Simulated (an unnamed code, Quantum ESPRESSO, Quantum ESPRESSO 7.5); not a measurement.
**Charging K(110), 5 layers**

How does the Fermi level of K(110), 5 layers move as charge is added against a counter-electrode?

Method: plane-wave DFT, PBE, GBRV ultrasoft pseudopotentials (geometry by the unnamed code with PAW datasets; geometry under PBE), in Quantum ESPRESSO 7.5.

Experimental background.

For K (polycrystalline sample, no single face), “Anisotropic work function of elemental crystals” (2019, arxiv:1902.07811) quotes earlier work: work function, loosely compared (polycrystalline sample, no single face) 2.29 eV.

## (1) The structure

The cell holds 5 atoms: 5 K. Its edges and angles: a = 4.529 Å, b = 4.529 Å, c = 29.793 Å, α = 90.0°, β = 90.0°, γ = 70.5°. It derives from K. Vacuum lies along c.

Structure file:

```cif
data_structure
_symmetry_space_group_name_H-M 'P 1'
_symmetry_Int_Tables_number 1
_cell_length_a 4.5293
_cell_length_b 4.5293
_cell_length_c 29.7927
_cell_angle_alpha 90.000
_cell_angle_beta 90.000
_cell_angle_gamma 70.529
_cell_volume 576.23
loop_
_atom_site_label
_atom_site_type_symbol
_atom_site_fract_x
_atom_site_fract_y
_atom_site_fract_z
_atom_site_occupancy
K1 K 0.00000 0.00000 0.25174 1
K2 K 0.50000 0.50000 0.37587 1
K3 K 0.00000 0.00000 0.50000 1
K4 K 0.50000 0.50000 0.62413 1
K5 K 0.00000 0.00000 0.74826 1
```

## (2) Relaxation with the unnamed code

A relaxation in the unnamed code fixes the structure of this slab for the runs on it.

Input file input.yaml:

```yaml
crystal:
  lattice:
    - [3.6981684656, -2.615, 0.0]
    - [3.6981684656, 2.615, 0.0]
    - [0.0, 0.0, 29.7926738624]
  atoms:
    - { symbol: K, position: [0.0, 0.0, 0.2517397409] }
    - { symbol: K, position: [0.5, 0.5, 0.3758698705] }
    - { symbol: K, position: [0.0, 0.0, 0.5] }
    - { symbol: K, position: [0.5, 0.5, 0.6241301295] }
    - { symbol: K, position: [0.0, 0.0, 0.7482602591] }
kpoints:
  mp_grid: { grid: [6, 6, 1] }
hamiltonian:
  xc: pbe
scf:
  occupations: { method: fermi_dirac, width: 0.1 }
  convergence: { dr2_threshold: 1.0e-08 }
efield:
  axis: 3
  dipole_correction: true
  ramp_position: 0.97
  ramp_width: 0.04
relax:
  f_tol: 0.01
  constraints: [{ sites: [0, 1, 2] }]
output:
  write_potential: true
  write_density: true
  volumetric_format: npy
```

Command:

```bash
$ dft run input.yaml --threads 4 --pin off --max-ram 8192MiB --backend cpu --events-out ev --progress --plain --runs-dir out
```

Numbers of over 12 decimals in the logs are rounded to 6 here.

The program printed:

```text
Engine: dft, aarch64-unknown-linux-gnu
Pseudopotentials: kind: paw
Pseudopotential: K, paw, valence charge 9, recommended cutoff 420 eV (normal), K.paw
Functional definition: PBE
  parameter kappa = 0.804
  parameter beta = 0.066725
  exchange = pbe_x(kappa = kappa, mu = beta*pi^2/3)
  correlation = pbe_c(beta = beta)
Crystal: 5 atoms, lattice volume = 576.233 Å³
Basis set: ecut = 420 eV, 11335 PW (Γ), exchange–correlation on 64×64×400 points (8 copies of the dense FFT grid, shifted against one another)
Bands: 28, of which v1, the nominal top of the filled ones, is band 23 counted from 1 (22 counted from 0)
Symmetry: 4 space group operations
k-points: 13 of 36
Non-local potential: K, projectors of the file, l = 0: 3, l = 1: 2, l = 2: 2
PAW form: soft (Blöchl's): semilocal exchange-correlation on the pseudo side does not see the compensation charge
PAW one-centre angular grid: K, 110 points (default); XC on 64 Gauss nodes
Initial density: superposition of atomic densities (neutral atoms: chi_scale 0, normalization atom), corrected by the library's trained network
Initial wavefunctions: pseudopotential atomic-orbital guess
Functional: x = pbe(κ = 0.804, μ = 0.219515), c = pbe(β = 0.066725)
SCF iter   1: F=—  HF=-7688.712234 eV  |F-HF|=—  |Δ(HF+E_count)|=         —  Δρ=7.19e-4  dr2=2.29e-1  ethr=1.77e-3  p=0.003 e·Å  D=8.13e-4 V/Å  ΔV_dip=-0.02 eV  dr2_dipole=1.71e-3  V_vac-E_F(+/−)=2.57/2.59 eV  ⟨swp⟩=10.0  Hψ=1835  notcnv=0
efield: sawtooth ramp at fractional position 0.9700 (set: `efield.ramp_position`, or a place that a band, a saddle search or an elastic batch's reference lends), width 0.0400; the density the first Hamiltonian is built on has a dipole p = 0.003 e·Å; the dipole correction subtracts the counter field D = 8.13e-4 V/Å, which shifts the + side's vacuum level by -0.02 eV against the − side's; the planar-averaged density in the ramp window peaks in size at 6.5e-5 e/Å³
preconditioner: auto → LDOS  [metal: Δε(μ)=0.044 eV  Ē_g=1.854 eV  σ=0.100 eV  W_gap=0.11  n_scr=62 (ndim 8)  ℏωp=3.5 eV  f_vac=0.345  D(μ)=4.90/eV (n_scr^D=10)  β→1.0]
SCF iter   2: F=—  HF=-7688.703452 eV  |F-HF|=—  |Δ(HF+E_count)|=   8.78e-3  Δρ=2.53e-4  dr2=6.26e-3  ethr=5.09e-4  p=0.000 e·Å  D=1.38e-4 V/Å  ΔV_dip=-0.00 eV  dr2_dipole=1.01e-5  V_vac-E_F(+/−)=2.43/2.44 eV  ⟨swp⟩=1.2  Hψ=470  notcnv=0
SCF iter   3: F=—  HF=-7688.703388 eV  |F-HF|=—  |Δ(HF+E_count)|=   6.43e-5  Δρ=2.56e-4  dr2=4.41e-4  ethr=1.39e-5  p=0.000 e·Å  D=4.53e-5 V/Å  ΔV_dip=-0.00 eV  dr2_dipole=6.86e-8  V_vac-E_F(+/−)=2.40/2.40 eV  ⟨swp⟩=2.6  Hψ=541  notcnv=0
SCF iter   4: F=—  HF=-7688.703291 eV  |F-HF|=—  |Δ(HF+E_count)|=   9.67e-5  Δρ=5.60e-5  dr2=5.92e-5  ethr=9.79e-7  p=0.000 e·Å  D=3.86e-5 V/Å  ΔV_dip=-0.00 eV  dr2_dipole=6.04e-7  V_vac-E_F(+/−)=2.39/2.40 eV  ⟨swp⟩=2.0  Hψ=564  notcnv=0
SCF iter   5: F=—  HF=-7688.703295 eV  |F-HF|=—  |Δ(HF+E_count)|=   3.49e-6  Δρ=2.07e-5  dr2=4.67e-6  ethr=1.32e-7  p=0.000 e·Å  D=5.01e-5 V/Å  ΔV_dip=-0.00 eV  dr2_dipole=1.84e-10  V_vac-E_F(+/−)=2.39/2.39 eV  ⟨swp⟩=2.1  Hψ=527  notcnv=0
SCF iter   6: F=—  HF=-7688.703298 eV  |F-HF|=—  |Δ(HF+E_count)|=   3.57e-6  Δρ=4.18e-6  dr2=4.31e-7  ethr=1.04e-8  p=0.000 e·Å  D=5.12e-5 V/Å  ΔV_dip=-0.00 eV  dr2_dipole=1.23e-8  V_vac-E_F(+/−)=2.39/2.39 eV  ⟨swp⟩=2.0  Hψ=626  notcnv=0
SCF iter   7: F=—  HF=-7688.703298 eV  |F-HF|=—  |Δ(HF+E_count)|=   9.15e-8  Δρ=1.37e-6  dr2=7.64e-8  ethr=9.59e-10  p=0.000 e·Å  D=4.96e-5 V/Å  ΔV_dip=-0.00 eV  dr2_dipole=2.57e-11  V_vac-E_F(+/−)=2.39/2.39 eV  ⟨swp⟩=3.0  Hψ=665  notcnv=0
SCF iter   8: F=—  HF=-7688.703298 eV  |F-HF|=—  |Δ(HF+E_count)|=   5.34e-9  Δρ=1.12e-6  dr2=1.22e-8  ethr=1.70e-10  p=0.000 e·Å  D=4.94e-5 V/Å  ΔV_dip=-0.00 eV  dr2_dipole=5.32e-12  V_vac-E_F(+/−)=2.39/2.39 eV  ⟨swp⟩=2.0  Hψ=574  notcnv=0
SCF iter   9: F=-7688.703298 eV  HF=-7688.703298 eV  |F-HF|=3.13e-10  |Δ(HF+E_count)|=   1.99e-9  Δρ=1.87e-7  dr2=1.46e-9  ethr=2.22e-11  p=0.000 e·Å  D=4.94e-5 V/Å  ΔV_dip=-0.00 eV  dr2_dipole=3.20e-11  V_vac-E_F(+/−)=2.39/2.39 eV  ⟨swp⟩=8.2  Hψ=2039  notcnv=0
WARN: efield: at this solve's end the planar-averaged density reaches 2.21e-5 e/Å³ inside the ramp window [0.9364, 0.0436] (bound 1e-5 e/Å³); the window's nearer edge stands 5.61 Å from this solve's nearest atom along the axis. Its work functions, free energy, forces, stress, dipole, levels and responses can be off, and this figure does not tell by how much. A short vacuum, a low `basis.ecutwfc` or `basis.ecutrho_ratio` and negative occupations (`scf.occupations.method`) can put density there. See the manual's quickstart, § The vacuum guard
SCF 1 converged in 9 iterations: F = -7688.703298 eV  dr2 = 1.46e-9
  greatest PAW one-centre occupation: 0.988 electrons in one spin orbital (limit 2), on the K atom at site 4 (counted from 0), in its partial waves of l = 0
relax step   1: F+E_penalty+E_count = -7688.70329833 eV  Δ(F+E_penalty+E_count) = +0.000e0 eV  max|allowed force component| = 6.433e-3 eV/Å  Δτ_max = 0.0000 Å  (9 SCF iters, accepted)
NSCF: frozen V_eff on 13 k-points
the band table was solved once a step of the walk had ended and its energy, with any forces and stress, was formed, with the checks that follow a solve (2024 applications of the Hamiltonian). They found nothing against the state; the energy, forces and stress were not computed again (output.eigenvalues in the input reference)
WARN: The output density's exchange-correlation potential varies sharply where the density is thin. Do not read a vacuum level from v_tot or v_xc, or from such a field of the output density. On a cell that repeats whose density bears no net charge and no dipole along the vacuum's axis use v_es (v_loc + v_h of the components); under efield.dipole_correction with no amplitude use v_es + v_field, which holds any externa [...]
SCF converged after 9 iterations
Free energy (F): -7688.703298 eV
Harris-Foulkes:  -7688.703298 eV  (|F-HF|=3.13e-10)
Internal energy: -7688.546032 eV  (E = F + TS)
E sigma→0 (E₀):  -7688.624665 eV
Entropy (-TS):   -0.157266 eV (-31.453 meV/atom)
Fermi energy:    0.326565 eV
Dipole field:    D = 0.000054 V/Å  (p = 0.000172 e·Å, saw-weighted, corrected)
Work function:   Φ+ = 2.3876 eV   Φ− = 2.3895 eV
Levels:          The Fermi level and band energies are counted from a zero that moves with the ramp; work functions are not
Vacuum region:   at the solve's end the planar-averaged density reaches 2.21e-5 e/Å³ inside the ramp window [0.9364, 0.0436] (bound 1e-5 e/Å³)
--- Per-component energies (eV) ---
  E_band       = -781.822291
  E_kinetic    = 1261.057453
  E_local      = -10885.566910  (includes V_loc(G=0)·N_el)
  E_nonlocal   = 64.775119
  E_hartree    = 4868.706693
  E_xc         = -668.631090
  E_vxc        = -814.986687  (∫ρ·V_xc dr)
  E_paw        = -3909.259029  (= ΣΔE_a)
  E_vpaw       = -144.511101  (= ΣTr[D̂ρ^β])
  E_aug_tail   = -0.000017  (compensation charges beyond the density's cutoff)
  E_efield     = 0.000000  (sawtooth field / dipole correction)
  E_vefield    = -0.000722  (∫n·V_field dr)
  E_ewald      = 1580.371749
  E_smearing   = -0.157266  (= −TS)
  E_closure    = 0.000000  (closes the sum)
  Σ components = -7688.703298   (vs F -7688.703298, Δ=0.00e0)
--- Forces (eV/Å), atoms counted from 1 ---
  atom   1  K      0.00000000     0.00000000    -0.00643047
  atom   2  K      0.00000000     0.00000000    -0.00544022
  atom   3  K      0.00000000     0.00000000    -0.00000023
  atom   4  K      0.00000000     0.00000000     0.00543768
  atom   5  K      0.00000000     0.00000000     0.00643283
  max |Σ_I F_I| component: 3.96e-7 eV/Å
--- Band table (eV; the first three rows and the last of 13) ---
  k-point 0: bands = [... 19 lower, -15.2346, -1.7939, -1.5408, -1.1028, -0.5182, 0.1553, 0.9676, 1.4507, ... 1 higher]
  k-point 1: bands = [... 19 lower, -15.2388, -1.5324, -1.2836, -0.8515, -0.2732, 0.3936, 1.1211, 1.6535, ... 1 higher]
  k-point 2: bands = [... 19 lower, -15.2398, -0.7837, -0.5496, -0.1390, 0.4156, 1.0533, 1.5729, 1.6641, ... 1 higher]
  k-point 12: bands = [... 19 lower, -15.2457, 0.8502, 1.0564, 1.1037, 1.1784, 1.4131, 1.4931, 1.7345, ... 1 higher]
--- Relaxed structure (1 steps of the walk, 1 accepted, 0 SCFs on fresh bases) ---
  F+E_penalty+E_count = -7688.70329833 eV   max|allowed force component| = 6.433e-3 eV/Å
  atoms:
    - { symbol: K, position: [0.0, 0.0, 0.2517397409] }
    - { symbol: K, position: [0.5, 0.5, 0.3758698705] }
    - { symbol: K, position: [0.0, 0.0, 0.5] }
    - { symbol: K, position: [0.5, 0.5, 0.6241301295] }
    - { symbol: K, position: [0.0, 0.0, 0.7482602591] }
```

Run time: 4.7 s. Hardware: 4 threads of Arm Neoverse V2, shared host; peak memory 0.77 GiB; 18 s of CPU time.

No atom moved by 0.005 Å in the relaxation.

 Held were the atoms numbered 1, 2 and 3; the forces quoted are those on the free ones.

Numbers from this step:

| Item | Value |
| --- | --- |
| free energy | -7688.7033 eV |
| energy at zero smearing | -7688.6247 eV |
| smearing term TS | 0.1573 eV |
| Fermi energy | 0.3266 eV |
| symmetry operations | 4 |
| work function of the upper face | 2.388 eV |
| work function of the lower face | 2.389 eV |
| dipole along the normal | 1.72e-4 e·Å |

(Continued in part 2 of 5.)

[Logs are printed without paths, hosts, clocks, repeated set-up lines and the standing remarks that a program may print on its own settings, such as how far it seeks lower states.]

[Hosts, paths, dates, database ids (printed as entryN), source tags and the programs' standing remarks are cut or masked in the printed files.]

[Maps of the electrostatic potential energy from the unnamed code leave out the sawtooth potential of an applied field or a dipole correction, so their vacuum need not be flat; planar profiles and work functions include it.]
